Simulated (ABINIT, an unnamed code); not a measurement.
# A GW chain in ABINIT: TlBr (Pm-3m)

Aim: the G0W0 gap of TlBr (Pm-3m) on PBE, step by step.

Method: PBE and many-body steps on it, plane waves, in ABINIT 10.8.3.

Report form: the programs' logs are mostly left out.

### Step 1. The structure

The structure is cubic, space group Pm-3m (No. 221). Conventional cell: a = 3.980 Å, b = 3.980 Å, c = 3.980 Å, α = 90.00°, β = 90.00°, γ = 90.00°. Nearest to Tl lie 8 Br at 3.45 Å. Br has 8 Tl at 3.45 Å nearest. Farther neighbours and most contacts between anions are not listed.

The cell and positions come from the Crystallography Open Database and are kept as given unless a step says otherwise. Spin-orbit coupling is left out unless a step names it.

### Step 2. Ground state

This step: ABINIT 10.8.3; DFT, PBE, plane waves, norm-conserving pseudopotentials.

The ground-state density comes first.

The input, run.abi:

```
acell 3*1.0 Angstrom
rprim 
  3.980000000000 0.000000000000 0.000000000000
  0.000000000000 3.980000000000 0.000000000000
  0.000000000000 0.000000000000 3.980000000000
ntypat 2
znucl 81 35
natom 2
typat 1 2
xred 
  0.000000000000 0.000000000000 0.000000000000
  0.500000000000 0.500000000000 0.500000000000
pp_dirpath "pseudos"
pseudos "Tl.upf, Br.upf"
ecut 34
ngkpt 6 6 6
nshiftk 1
shiftk 0 0 0
kptopt 1
chksymbreak 0
nband 24
occopt 1
tolvrs 1e-10
nstep 60
prtwf 0
optforces 0
optstress 0
indata_prefix "in"
outdata_prefix "out"
tmpdata_prefix "tmp"
```

Launch:

```console
$ OMP_NUM_THREADS=1 mpirun -n 8 abinit run.abi > log
```

It took 7.4 s on 8 MPI ranks of AMD EPYC 9R45, shared host; peak memory 0.64 GiB; 58 s of CPU time.

This step gave:

* total energy: -8884.3398 eV
* gap: 1.863 eV
* k of the valence top: 0.5, 0, 0
* k of the conduction bottom: 0.5, 0, 0
* least direct gap: 1.863 eV

The gap is direct, at (0.500, 0.000, 0.000).

### Step 3. Bands along the symmetry lines

The cheap functional maps the bands first; the places of the edges decide which points the dearer methods must see.

The input, run.abi:

```
acell 3*1.0 Angstrom
rprim 
  3.980000000000 0.000000000000 0.000000000000
  0.000000000000 3.980000000000 0.000000000000
  0.000000000000 0.000000000000 3.980000000000
ntypat 2
znucl 81 35
natom 2
typat 1 2
xred 
  0.000000000000 0.000000000000 0.000000000000
  0.500000000000 0.500000000000 0.500000000000
pp_dirpath "pseudos"
pseudos "Tl.upf, Br.upf"
ecut 34
iscf -2
irdden 1
kptopt 0
nkpt 50
kpt 
  0.00000000 0.00000000 0.00000000
  0.00000000 0.06250000 0.00000000
  0.00000000 0.12500000 0.00000000
  0.00000000 0.18750000 0.00000000
  0.00000000 0.25000000 0.00000000
  0.00000000 0.31250000 0.00000000
  0.00000000 0.37500000 0.00000000
  0.00000000 0.43750000 0.00000000
  0.00000000 0.50000000 0.00000000
  0.06250000 0.50000000 0.00000000
  0.12500000 0.50000000 0.00000000
  0.18750000 0.50000000 0.00000000
  0.25000000 0.50000000 0.00000000
  0.31250000 0.50000000 0.00000000
  0.37500000 0.50000000 0.00000000
  0.43750000 0.50000000 0.00000000
  0.50000000 0.50000000 0.00000000
  0.43750000 0.43750000 0.00000000
  0.37500000 0.37500000 0.00000000
  0.31250000 0.31250000 0.00000000
  0.25000000 0.25000000 0.00000000
  0.18750000 0.18750000 0.00000000
  0.12500000 0.12500000 0.00000000
  0.06250000 0.06250000 0.00000000
  0.00000000 0.00000000 0.00000000
  0.06250000 0.06250000 0.06250000
  0.12500000 0.12500000 0.12500000
  0.18750000 0.18750000 0.18750000
  0.25000000 0.25000000 0.25000000
  0.31250000 0.31250000 0.31250000
  0.37500000 0.37500000 0.37500000
  0.43750000 0.43750000 0.43750000
  0.50000000 0.50000000 0.50000000
  0.43750000 0.50000000 0.43750000
  0.37500000 0.50000000 0.37500000
  0.31250000 0.50000000 0.31250000
  0.25000000 0.50000000 0.25000000
  0.18750000 0.50000000 0.18750000
  0.12500000 0.50000000 0.12500000
  0.06250000 0.50000000 0.06250000
  0.00000000 0.50000000 0.00000000
  0.50000000 0.50000000 0.50000000
  0.50000000 0.50000000 0.43750000
  0.50000000 0.50000000 0.37500000
  0.50000000 0.50000000 0.31250000
  0.50000000 0.50000000 0.25000000
  0.50000000 0.50000000 0.18750000
  0.50000000 0.50000000 0.12500000
  0.50000000 0.50000000 0.06250000
  0.50000000 0.50000000 0.00000000
istwfk *1
nband 26
nbdbuf 2
tolwfr 1e-08
nstep 40
prtwf 0
prtvol 0
indata_prefix "in"
outdata_prefix "out"
tmpdata_prefix "tmp"
```

Run time: 8.2 s. Hardware: 8 MPI ranks; peak memory 0.62 GiB.

This step gave:

- gap: 1.863 eV
- k of the valence top: 0, 0.5, 0
- k of the conduction bottom: 0, 0.5, 0
- least direct gap: 1.863 eV

The gap is 1.863 eV, as in the run before at this level.

The electronic bands at the labelled points (eV, zero at the top of the highest filled band):

```csv
point,band 16,band 17,band 18,band 19,band 20,band 21,band 22,band 23
Γ,-4.65,-1.30,-1.30,-1.30,7.02,7.02,7.23,7.23
halfway,-5.10,-1.07,-1.07,-0.92,4.08,6.49,6.49,7.40
X,-5.53,-0.80,-0.80,0.00,1.86,5.77,5.77,8.02
halfway,-4.99,-2.10,-1.12,-0.76,3.40,5.11,6.39,8.68
M,-3.75,-2.93,-2.93,-0.72,4.87,4.87,7.39,7.70
halfway,-4.98,-2.18,-0.92,-0.37,3.63,5.45,6.50,8.65
Γ,-4.65,-1.30,-1.30,-1.30,7.02,7.02,7.23,7.23
halfway,-4.73,-1.84,-1.84,-0.57,4.45,4.45,4.91,9.99
R,-2.75,-1.92,-1.92,-1.92,2.15,2.15,2.15,12.81
halfway,-4.47,-2.07,-1.43,-1.39,3.49,3.64,5.83,9.76
X,-5.53,-0.80,-0.80,0.00,1.86,5.77,5.77,8.02
jump to R,-2.75,-1.92,-1.92,-1.92,2.15,2.15,2.15,12.81
halfway,-3.34,-2.49,-2.49,-1.38,3.42,3.42,4.13,9.71
M,-3.75,-2.93,-2.93,-0.72,4.87,4.87,7.39,7.70
```

### Step 4. Empty states on the mesh, 4×4×4 mesh, 846 bands

The sums over transitions need many empty states on a uniform mesh; this step solves for them.

The input, run.abi:

```
acell 3*1.0 Angstrom
rprim 
  3.980000000000 0.000000000000 0.000000000000
  0.000000000000 3.980000000000 0.000000000000
  0.000000000000 0.000000000000 3.980000000000
ntypat 2
znucl 81 35
natom 2
typat 1 2
xred 
  0.000000000000 0.000000000000 0.000000000000
  0.500000000000 0.500000000000 0.500000000000
pp_dirpath "pseudos"
pseudos "Tl.upf, Br.upf"
ecut 34
ngkpt 4 4 4
nshiftk 1
shiftk 0 0 0
kptopt 1
chksymbreak 0
irdden 1
istwfk *1
nband 846
prtvol 0
optdriver 6
gwr_task "HDIAGO"
paral_kgb 0
occopt 1
indata_prefix "in"
outdata_prefix "out"
tmpdata_prefix "tmp"
```

Wall time 44 s (8 MPI ranks); peak memory 7.8 GiB.

Numbers from this step:

| Property | Result |
| --- | --- |
| gap | 1.862 eV |
| k of the valence top | 0.5, 0, 0 |
| k of the conduction bottom | 0.5, 0, 0 |
| least direct gap | 1.862 eV |
| k points computed | 10 |
| lowest point of the top converged band, above the valence top | 306.1972 eV |

On this mesh the gap is 1.862 eV.

### Step 5. Screening, 4×4×4 mesh, 838 bands, screening to 381 eV

The RPA dielectric matrix is built and inverted for each q.

This step: RPA screening on PBE, plane waves, norm-conserving pseudopotentials.

run.abi, as its differences from that of step 4:

```diff
@@ -20,10 +20,11 @@
 chksymbreak 0
-irdden 1
 istwfk *1
-nband 846
-prtvol 0
-optdriver 6
-gwr_task "HDIAGO"
-paral_kgb 0
 occopt 1
+irdwfk 1
+optdriver 3
+nband 838
+ecuteps 14
+inclvkb 2
+awtr 1
+symchi 1
 indata_prefix "in"
```

The job ended after 14 min (8 MPI ranks; peak memory 9.6 GiB; 1.9 h of CPU time).

Numbers from this step:

```
ε∞ with local fields, on this mesh, along the program's q direction : 6.529
the same without local fields                                       : 7.557
plasma frequency                                                    : 28.83 eV
plane waves in the screening matrix                                 : 1045
```

Local fields lower ε∞ by 14 %. On a Γ-centred mesh this coarse the value itself is usually too large, while a short band sum pulls it down.

### Step 6. Self-energy, 4×4×4 mesh, 838 bands, screening to 381 eV

The self-energy is evaluated for the states that the input lists, and the levels follow from it, in one-shot runs by the linearised quasiparticle equation.

This step: G0W0 on PBE, plane waves, norm-conserving pseudopotentials.

run.abi, as its differences from that of step 5:

```diff
@@ -23,8 +23,17 @@
 irdwfk 1
-optdriver 3
+optdriver 4
 nband 838
+gwcalctyp 0
+ecutsigx 34
+symsigma 1
+nkptgw 2
+kptgw 
+  0.5000000000 0.0000000000 0.0000000000
+  0.0000000000 0.0000000000 0.0000000000
+bdgw 
+  17 22
+  17 21
 ecuteps 14
-inclvkb 2
-awtr 1
-symchi 1
+irdscr 1
+ppmodel 1
 indata_prefix "in"
```

The job ended after 8.8 min (8 MPI ranks; peak memory 13 GiB).

This step gave:

| Quantity | Value |
| --- | --- |
| G0W0 gap on the points computed | 3.607 eV |
| starting gap on the mesh | 1.862 eV |
| k of the valence top | 0.5, 0, 0 |
| k of the conduction bottom | 0.5, 0, 0 |
| Z at the valence top | 0.806 |
| Z at the conduction bottom | 0.832 |
| least direct G0W0 gap on the computed points | 3.607 eV |

The gap on the mesh goes from 1.86 eV to 3.61 eV, a correction of +1.74 eV.

Limits: finite bands, cutoff and mesh; no spin-orbit coupling; coarse k mesh. v1 is the top filled band, c1 the lowest empty one. Levels before and after the correction, in eV, zero at the valence-band top of each column:

```csv
,conduction bottom,valence top
Kohn-Sham,1.86,0.00
G0W0,3.61,0.00
```

```csv
,level,energy (eV)
Kohn-Sham,(0.5 0 0) v3-v2,-0.802
Kohn-Sham,(0.5 0 0) v1,0.000
Kohn-Sham,(0.5 0 0) c1,1.862
Kohn-Sham,(0.5 0 0) c2-c3,5.772
G0W0,(0.5 0 0) v3-v2,-1.113
G0W0,(0.5 0 0) v1,0.000
G0W0,(0.5 0 0) c1,3.607
G0W0,(0.5 0 0) c2-c3,7.916
```

### Step 7. Where the time went

Times are wall times on 8 MPI ranks of AMD EPYC 9R45, shared host, good to a factor of about two.

```csv
step,time,share,memory (GiB)
ground state,7.4 s,1 %,0.64
bands along the symmetry lines,8.2 s,1 %,0.62
empty states on the mesh,44 s,3 %,7.8
screening,14 min,59 %,9.6
self-energy,8.8 min,37 %,13
```

### Step 8. Results

| Item | Value |
| --- | --- |
| PBE gap | 1.86 eV, direct |
| G0W0 gap on the mesh | 3.61 eV |
| GW settings | 4×4×4 mesh, 838 bands, screening to 381 eV, Godby-Needs plasmon pole |
| known limits | not at the basis limit; no spin-orbit coupling; coarse k mesh |

What this shows: G0W0 moves the gap on the mesh from 1.86 eV to 3.61 eV (+1.74 eV), with Z of 0.81 and 0.83 at the edges. Local fields lower the RPA ε∞ on this mesh from 7.56 to 6.53; a Γ-centred mesh this coarse tends to raise both, most where the direct gap is narrow, while a short band sum lowers them. Only 2 of the mesh's irreducible points were corrected, so a valley elsewhere could overtake. The dearest step here is «screening». Bands and cutoff are finite, so the gap is not at the basis limit. The miss can reach some tenths of an eV and take either sign; the mesh is an error of its own. In the G0W0 run levels were corrected at 2 k points alone, so a gap called «on the mesh» is the least over those, and an edge elsewhere would be missed. The 4×4×4 mesh is coarse for this cell, which bears on the long-range parts of exchange and screening. Where an edge is built on 6p states of lead, bismuth or thallium, scalar-relativistic gaps usually stand too wide, by a few tenths to over one eV. The many-body steps are scalar-relativistic: spin-orbit coupling is not in them.

[Paths, hosts, dates, memory and timing lines, banners, echoed tables and standing remarks are left out of the program output.]

[Logs are printed without paths, hosts, clocks, repeated set-up lines and the standing remarks that a program may print on its own settings, such as how far it seeks lower states.]

[Runs of the session that timed out or met a known fault of the program may be left out.]

[Hosts, paths, dates, database ids (printed as entryN), source tags and the programs' standing remarks are cut or masked in the printed files.]

[G0W0 gaps are taken among the corrected bands and points alone; a level outside them can change the order at an edge.]

[Where the unnamed code stands beside ABINIT at settings called matched, ABINIT's density can come from a denser mesh and the files from another edition; pairs whose starting gaps differed by over 0.03 eV were left out, so agreement reads better than it is.]
